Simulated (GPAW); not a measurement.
## TiSi2 (Zhiqinite): convergence and level of theory in optics

Settings are changed, step by step, from a base run on TiSi2 (Zhiqinite). The cell comes from an older database entry, whose edges can differ from later determinations, mostly by under a per cent.

Calculated with GPAW 26.7.0; DFT, PBE, plane-wave PAW (GPAW data sets), scalar-relativistic, RPA, optical limit.

The database entry behind the starting cell is an old determination (1939), so it need not match the best structure at ambient conditions.

### 1. The starting structure

Symmetry: Fddd, No. 70, orthorhombic system. Conventional cell: a = 4.773 Å, b = 8.236 Å, c = 8.523 Å, α = 90.00°, β = 90.00°, γ = 90.00°. Nearest to Ti lie 10 Si at 2.54 to 2.75 Å. Si has 5 Ti at 2.54 to 2.75 Å and 5 Si at 2.54 to 2.75 Å nearest. Farther neighbours are not listed.

### 2. Ground state

First the ground state: is it a metal or has it a gap?

This step: DFT, PBE, plane-wave PAW (GPAW data sets), scalar-relativistic, ground state (GPAW 26.7.0).

gs.py reads:

```python
from ase import Atoms
from ase.dft.bandgap import bandgap
from gpaw import GPAW, PW, FermiDirac

atoms = Atoms(['Ti', 'Ti', 'Si', 'Si', 'Si', 'Si'],
              cell=[[0.00000000, 4.11800000, 4.26150000],
                    [2.38650000, 0.00000000, 4.26150000],
                    [2.38650000, 4.11800000, 0.00000000]],
              scaled_positions=[[0.50000000, 0.50000000, 0.50000000],
                                [0.75000000, 0.75000000, 0.75000000],
                                [0.83300000, 0.16700000, 0.83300000],
                                [0.16700000, 0.83300000, 0.16700000],
                                [0.41700000, 0.08300000, 0.41700000],
                                [0.08300000, 0.41700000, 0.08300000]],
              pbc=[True, True, True])
atoms.calc = GPAW(mode=PW(450), xc='PBE', kpts={'size': (6, 6, 6), 'gamma': True},
                  occupations=FermiDirac(0.05), maxiter=150, txt='gs.txt')
print('energy (eV)', atoms.get_potential_energy())
print('Fermi level (eV)', atoms.calc.get_fermi_level())
print('valence electrons', atoms.calc.get_number_of_electrons())
print('gap (eV)', bandgap(atoms.calc, output=None)[0])
print('direct gap (eV)', bandgap(atoms.calc, direct=True, output=None)[0])
atoms.calc.write('gs.gpw')
```

Run with:

```
$ OMP_NUM_THREADS=1 python gs.py
```

Numbers of over 12 decimals in the logs are rounded to 6 here.

The program printed:

```text
__  _  _
 | _ |_)|_||  |
 |__||  | ||/\| - 26.7.0

Versions:
  Python: 3.12.14
  ASE:    3.29.0
  Numpy:  2.5.5
  Scipy:  1.18.1
  Libxc:  7.0.0

Input parameters:
  mode=PW(ecut=450.000000),
  kpts=MonkhorstPack(size=(6, 6, 6), gamma=True),
  maxiter=150,
  occupations=Occupations(name='fermi-dirac', width=0.05, fixmagmom=False),
  xc=XC(name='PBE')

Diagonalizing LCAO Hamiltonian
Converting LCAO to pw mode

[...]
| band index |      eig [eV] | occ [0-2] |
|          0 |       -46.448 |     2.000 |
|        ... |               |           |
|         13 |         5.934 |     2.000 |
|         14 |         5.997 |     2.000 |
[...]
|         26 |        13.478 |     0.000 |
|         27 |        13.522 |     0.000 |

No gap
No difference between direct/indirect transitions

--- standard output ---
energy (eV) -38.184099
Fermi level (eV) 9.860552
valence electrons 40.0
gap (eV) 0.0
direct gap (eV) 0.0
[key lines of the parts left out:]
Converged in 12 steps
Free energy:     -38.191346
dipole moment: (-5.085643, -8.775478, -9.081277)  # |e|*Ang
```

It took 88 s on 1 thread of Arm Neoverse V2, shared host; peak memory 0.23 GiB.

This step gave:

```
energy       : -38.18 eV
Fermi energy : 9.861 eV
electrons    : 40
```

There are states at the Fermi level within the smearing, so the occupations stay smeared and the carriers get a Drude term.

### 3. Bands for the response

The response needs many more empty bands than the density does.

This step: DFT, PBE, plane-wave PAW (GPAW data sets), scalar-relativistic, bands at fixed density (GPAW 26.7.0).

nscf.py reads:

```python
from ase.dft.bandgap import bandgap
from gpaw import GPAW, FermiDirac

calc = GPAW('gs.gpw').fixed_density(kpts={'size': (10, 10, 10), 'gamma': True}, nbands=60, convergence={'bands': 54},
                                    occupations=FermiDirac(0.05), txt='nscf.txt')
print('gap (eV)', bandgap(calc, output=None)[0])
print('direct gap (eV)', bandgap(calc, direct=True, output=None)[0])
calc.write('full.gpw', mode='all')
```

Run with:

```
$ OMP_NUM_THREADS=1 python nscf.py
```

The program printed:

```text
Diagonalizing LCAO Hamiltonian
Converting LCAO to pw mode
convergence criteria:
- Maximum integral of absolute [eigenst]ate change: 4e-08 eV^2 / valence electron
maximum number of iterations: 150

SCF iterations
|iter     |      energy | eigst |  dens |
|iter:   1||             | +2.64 |       |
|iter:   2||             | +1.69 |       |
|iter:   3||             | +0.53 |       |
[...]
|iter:  10||             | -6.24 |       |
|iter:  11||             | -7.07 |       |
|iter:  12||             | -7.64c|       |
SCF steps: 12
  __  _  _
 | _ |_)|_||  |
 |__||  | ||/\| - 26.7.0

Versions:
  Python: 3.12.14
  ASE:    3.29.0
  Numpy:  2.5.5
  Scipy:  1.18.1
  Libxc:  7.0.0

Input parameters:
  mode=PW(ecut=450.000000),
  convergence={'bands': 54},
  gpts=array([30, 30, 30]),
  kpts=MonkhorstPack(size=(10, 10, 10), gamma=True),
  maxiter=150,
  nbands=60,
  occupations=Occupations(name='fermi-dirac', width=0.05, fixmagmom=False),
  parallel={},
  xc=XC(name='PBE')

--- standard output ---
gap (eV) 0.0
direct gap (eV) 0.0
```

Run time: 11 min. Hardware: 1 thread; peak memory 0.58 GiB.

### 4. Dielectric function, RPA

Transitions between filled and empty bands, summed over the zone, give the optical response, so mesh, band count and broadening shape it.

The induced potential is part of this response.

This step: DFT, PBE, plane-wave PAW (GPAW data sets), scalar-relativistic, RPA, optical limit (GPAW 26.7.0).

df.py reads:

```python
from gpaw.response.df import DielectricFunction

df = DielectricFunction('full.gpw', frequencies={'type': 'nonlinear', 'domega0': 0.03, 'omega2': 8},
                        ecut=80,
                        eta=0.1,
                        nbands=54,
                        rate=0.05,
                        txt='df.txt')
for direction in ['x', 'y', 'z']:
    df.get_dielectric_function(xc='RPA', direction=direction, filename=f'df_{direction}.csv')
```

Run with:

```
$ OMP_NUM_THREADS=1 python df.py
```

The program printed:

```text
Using integrator: PointIntegrator
NonLinearFrequencyDescriptor(from 0.000 to 77.231 eV, 516 points)
Nonperiodic BCs:  [False False False]
Using integrator: PointIntegrator
NonLinearFrequencyDescriptor(from 0.000 to 77.231 eV, 516 points)
Nonperiodic BCs:  [False False False]
Using integrator: PointIntegrator

Calculating chi0 body with:
    Ground state adapter containing:
    Number of spins: 1
    Number of kpoints: 1000
    Number of irreducible kpoints: 171
    Number of completely occupied states: 17
    Number of partially occupied states: 22

[...]
Integral kind: spectral function wings

Calculating drude chi0 with:
    Number of frequency points:516
    Plasma frequency decay rate: 0.05 eV

    Ground state adapter containing:
    Number of spins: 1
    Number of kpoints: 1000
    Number of irreducible kpoints: 171
    Number of completely occupied states: 17
    Number of partially occupied states: 22

Symmetries of q_c:
    Direct symmetries (Uq -> q): 4
    Indirect symmetries (TUq -> q): 4
In total 8 allowed symmetries.

171 groups of equivalent kpoints. 82.900000% reduction.

Integral kind: intraband
Plasma frequency:
[[4.63+0.j 0.  -0.j 0.  -0.j]
 [0.  -0.j 5.01+0.j 0.  +0.j]
 [0.  -0.j 0.  +0.j 3.58-0.j]]
```

Wall time 2.9 min (1 thread); peak memory 0.73 GiB.

Numbers from this step:

- centre of weight of the strongest loss peak in the window: 19.28 eV

The Im ε has structure finer than the step of the table below, so its rows give means over 1 eV, whole bins alone (the curve runs from 0.305 to 24.8 eV). Peaks (eV: height): E ∥ x 1.2: 22.8, 2.9: 20.6, 5.0: 21.2; E ∥ y 2.2: 22.2, 4.8: 20.7; E ∥ z 4.0: 24.4.

Sum at mesh points, not converged in k. The Im ε by photon energy; means over each step:

```csv
photon energy (eV),E ∥ x,E ∥ y,E ∥ z
1,19.6,29.1,25.1
2,18.0,19.2,18.2
3,18.6,15.7,18.9
4,18.4,15.5,21.5
5,20.1,19.4,18.3
6,14.1,14.3,12.5
7,6.59,6.58,6.85
8,3.56,3.53,3.33
9,2.16,2.08,1.99
10,1.27,1.33,1.32
11,0.833,0.983,0.965
12,0.579,0.690,0.698
13,0.409,0.483,0.498
14,0.305,0.392,0.378
15,0.255,0.283,0.276
16,0.189,0.208,0.193
17,0.150,0.163,0.164
18,0.119,0.136,0.133
19,0.102,0.114,0.107
20,0.0864,0.109,0.0897
21,0.0770,0.0930,0.0774
22,0.0677,0.0754,0.0585
23,0.0482,0.0622,0.0418
24,0.0421,0.0372,0.0292
```

### 5. Local-field cutoff, 20 eV

Local fields come from the short-wavelength part of the response; the cutoff sets how many plane waves describe it.

df.py reads:

```python
from gpaw.response.df import DielectricFunction

df = DielectricFunction('full.gpw', frequencies={'type': 'nonlinear', 'domega0': 0.03, 'omega2': 8},
                        ecut=20,
                        eta=0.1,
                        nbands=54,
                        rate=0.05,
                        txt='df.txt')
for direction in ['z']:
    df.get_dielectric_function(xc='RPA', direction=direction, filename=f'df_{direction}.csv')
```

Run with:

```
$ OMP_NUM_THREADS=1 python df.py
```

The program printed:

```text
Using integrator: PointIntegrator
NonLinearFrequencyDescriptor(from 0.000 to 77.231 eV, 516 points)
Nonperiodic BCs:  [False False False]
Using integrator: PointIntegrator
NonLinearFrequencyDescriptor(from 0.000 to 77.231 eV, 516 points)
Nonperiodic BCs:  [False False False]
Using integrator: PointIntegrator

Calculating chi0 body with:
    Ground state adapter containing:
    Number of spins: 1
    Number of kpoints: 1000
    Number of irreducible kpoints: 171
    Number of completely occupied states: 17
    Number of partially occupied states: 22

[...]
Integral kind: spectral function wings

Calculating drude chi0 with:
    Number of frequency points:516
    Plasma frequency decay rate: 0.05 eV

    Ground state adapter containing:
    Number of spins: 1
    Number of kpoints: 1000
    Number of irreducible kpoints: 171
    Number of completely occupied states: 17
    Number of partially occupied states: 22

Symmetries of q_c:
    Direct symmetries (Uq -> q): 4
    Indirect symmetries (TUq -> q): 4
In total 8 allowed symmetries.

171 groups of equivalent kpoints. 82.900000% reduction.

Integral kind: intraband
Plasma frequency:
[[4.63+0.j 0.  -0.j 0.  -0.j]
 [0.  -0.j 5.01+0.j 0.  +0.j]
 [0.  -0.j 0.  +0.j 3.58-0.j]]
```

The job ended after 2.7 min (1 thread; peak memory 0.31 GiB).

Numbers from this step:

* centre of weight of the main loss peak, E along z: 19.14 eV

The local-field cutoff is low, so local fields may not be converged.

The runs together. The Im ε by photon energy; read off at these points:

```csv
photon energy (eV),base run,"local-field cutoff, 20 eV"
0.5,33.7,33.8
1.0,26.5,26.8
1.5,21.7,22.2
2.0,17.9,18.3
2.5,15.7,16.1
3.0,18.5,19.4
3.5,22.6,23.8
4.0,24.3,25.7
4.5,19.3,20.6
5.0,19.0,19.7
5.5,14.8,14.7
6.0,12.5,12.2
6.5,10.2,9.86
7.0,6.30,5.95
7.5,4.58,4.35
8.0,3.30,3.14
8.5,2.49,2.40
9.0,1.94,1.88
9.5,1.58,1.52
10.0,1.24,1.19
10.5,1.15,1.10
11.0,0.937,0.905
11.5,0.846,0.815
12.0,0.674,0.638
12.5,0.579,0.550
13.0,0.501,0.473
13.5,0.449,0.425
14.0,0.375,0.356
14.5,0.329,0.318
15.0,0.280,0.275
15.5,0.224,0.223
16.0,0.194,0.192
16.5,0.173,0.171
17.0,0.162,0.161
17.5,0.150,0.148
18.0,0.138,0.136
18.5,0.115,0.114
19.0,0.110,0.110
19.5,0.0963,0.0970
20.0,0.0882,0.0891
20.5,0.0846,0.0851
21.0,0.0776,0.0794
21.5,0.0671,0.0730
22.0,0.0591,0.0669
22.5,0.0505,0.0575
23.0,0.0415,0.0474
23.5,0.0347,0.0387
24.0,0.0274,0.0295
24.5,0.0276,0.0280
```

### 6. ALDA kernel

The adiabatic LDA kernel adds short-range exchange and correlation to the response; in crystals it binds no excitons.

This step: DFT, PBE, plane-wave PAW (GPAW data sets), scalar-relativistic, linear-response TDDFT with the ALDA kernel, optical limit (GPAW 26.7.0).

df.py reads:

```python
from gpaw.response.df import DielectricFunction

df = DielectricFunction('full.gpw', frequencies={'type': 'nonlinear', 'domega0': 0.03, 'omega2': 8},
                        ecut=80,
                        eta=0.1,
                        nbands=54,
                        rate=0.05,
                        txt='df.txt')
for direction in ['x']:
    df.get_dielectric_function(xc='ALDA', direction=direction, filename=f'df_{direction}.csv')
```

Run with:

```
$ OMP_NUM_THREADS=1 python df.py
```

The program printed:

```text
Using integrator: PointIntegrator
NonLinearFrequencyDescriptor(from 0.000 to 77.231 eV, 516 points)
Nonperiodic BCs:  [False False False]
Using integrator: PointIntegrator
NonLinearFrequencyDescriptor(from 0.000 to 77.231 eV, 516 points)
Nonperiodic BCs:  [False False False]
Using integrator: PointIntegrator

Calculating chi0 body with:
    Ground state adapter containing:
    Number of spins: 1
    Number of kpoints: 1000
    Number of irreducible kpoints: 171
    Number of completely occupied states: 17
    Number of partially occupied states: 22

[...]
Integral kind: spectral function wings

Calculating drude chi0 with:
    Number of frequency points:516
    Plasma frequency decay rate: 0.05 eV

    Ground state adapter containing:
    Number of spins: 1
    Number of kpoints: 1000
    Number of irreducible kpoints: 171
    Number of completely occupied states: 17
    Number of partially occupied states: 22

Symmetries of q_c:
    Direct symmetries (Uq -> q): 4
    Indirect symmetries (TUq -> q): 4
In total 8 allowed symmetries.

171 groups of equivalent kpoints. 82.900000% reduction.

Integral kind: intraband
Plasma frequency:
[[4.63+0.j 0.  -0.j 0.  -0.j]
 [0.  -0.j 5.01+0.j 0.  +0.j]
 [0.  -0.j 0.  +0.j 3.58-0.j]]
```

Run time: 2.6 min. Hardware: 1 thread; peak memory 1.4 GiB.

Numbers from this step:

| Quantity | Value |
| --- | --- |
| centre of weight of the strongest loss peak in the window | 19.24 eV |

The Im ε has structure finer than the step of the table below, so its rows give means over 1 eV, whole bins alone (the curve runs from 0.305 to 24.8 eV). Peaks (eV: height): base run 1.2: 22.8, 2.9: 20.6, 5.0: 21.2; ALDA kernel 1.2: 23.0, 2.9: 21.1, 4.9: 22.0.

The runs together. Im ε against photon energy; means over each step:

```csv
photon energy (eV),base run,ALDA kernel
1,19.6,19.7
2,18.0,18.2
3,18.6,19.0
4,18.4,19.2
5,20.1,20.8
6,14.1,14.0
7,6.59,6.43
8,3.56,3.44
9,2.16,2.09
10,1.27,1.22
11,0.833,0.800
12,0.579,0.549
13,0.409,0.389
14,0.305,0.291
15,0.255,0.242
16,0.189,0.179
17,0.150,0.143
18,0.119,0.113
19,0.102,0.0961
20,0.0864,0.0815
21,0.0770,0.0717
22,0.0677,0.0601
23,0.0482,0.0416
24,0.0421,0.0353
```

The centre of weight of the strongest loss peak goes from 19.3 to 19.2 eV, at about the same cost with the bands' step included (this step alone took 2.6 min, against 2.9 min). The two runs hold different numbers of directions, so their times don't compare closely.

### 7. Outcome

* centre of weight of the strongest loss peak in the window, first axis: 19.3 eV

In words: The centre of weight of the loss peak changes by under 1 % in “ALDA kernel”. The carriers' damping of 0.05 eV is typed, not computed; it shapes the response at the lowest energies. The curves end at 25 eV, about where the summed bands run out. In this version of GPAW the matrix elements of the optical limit are incomplete, which can lower ε − 1 by up to a tenth where first-row anions or d states rule, and shift it by more in d metals. GPAW's carrier term has the form −ωp²/(ω + i·rate)², which damps like twice the rate and fails at low energy, so the curves leave the lowest energies out. In the base run the sum runs over mesh points 0.17 Å⁻¹ apart with no interpolation, so peaks are partly noise of the mesh, and the Drude plasma energy, a sum over the Fermi surface, isn't converged.

[Machine, clock and banner lines and Python warnings are left out of the logs.]

[Logs are printed without paths, hosts, clocks, repeated set-up lines and the standing remarks that a program may print on its own settings, such as how far it seeks lower states.]

[Hosts, paths, dates, database ids (printed as entryN), source tags and the programs' standing remarks are cut or masked in the printed files.]
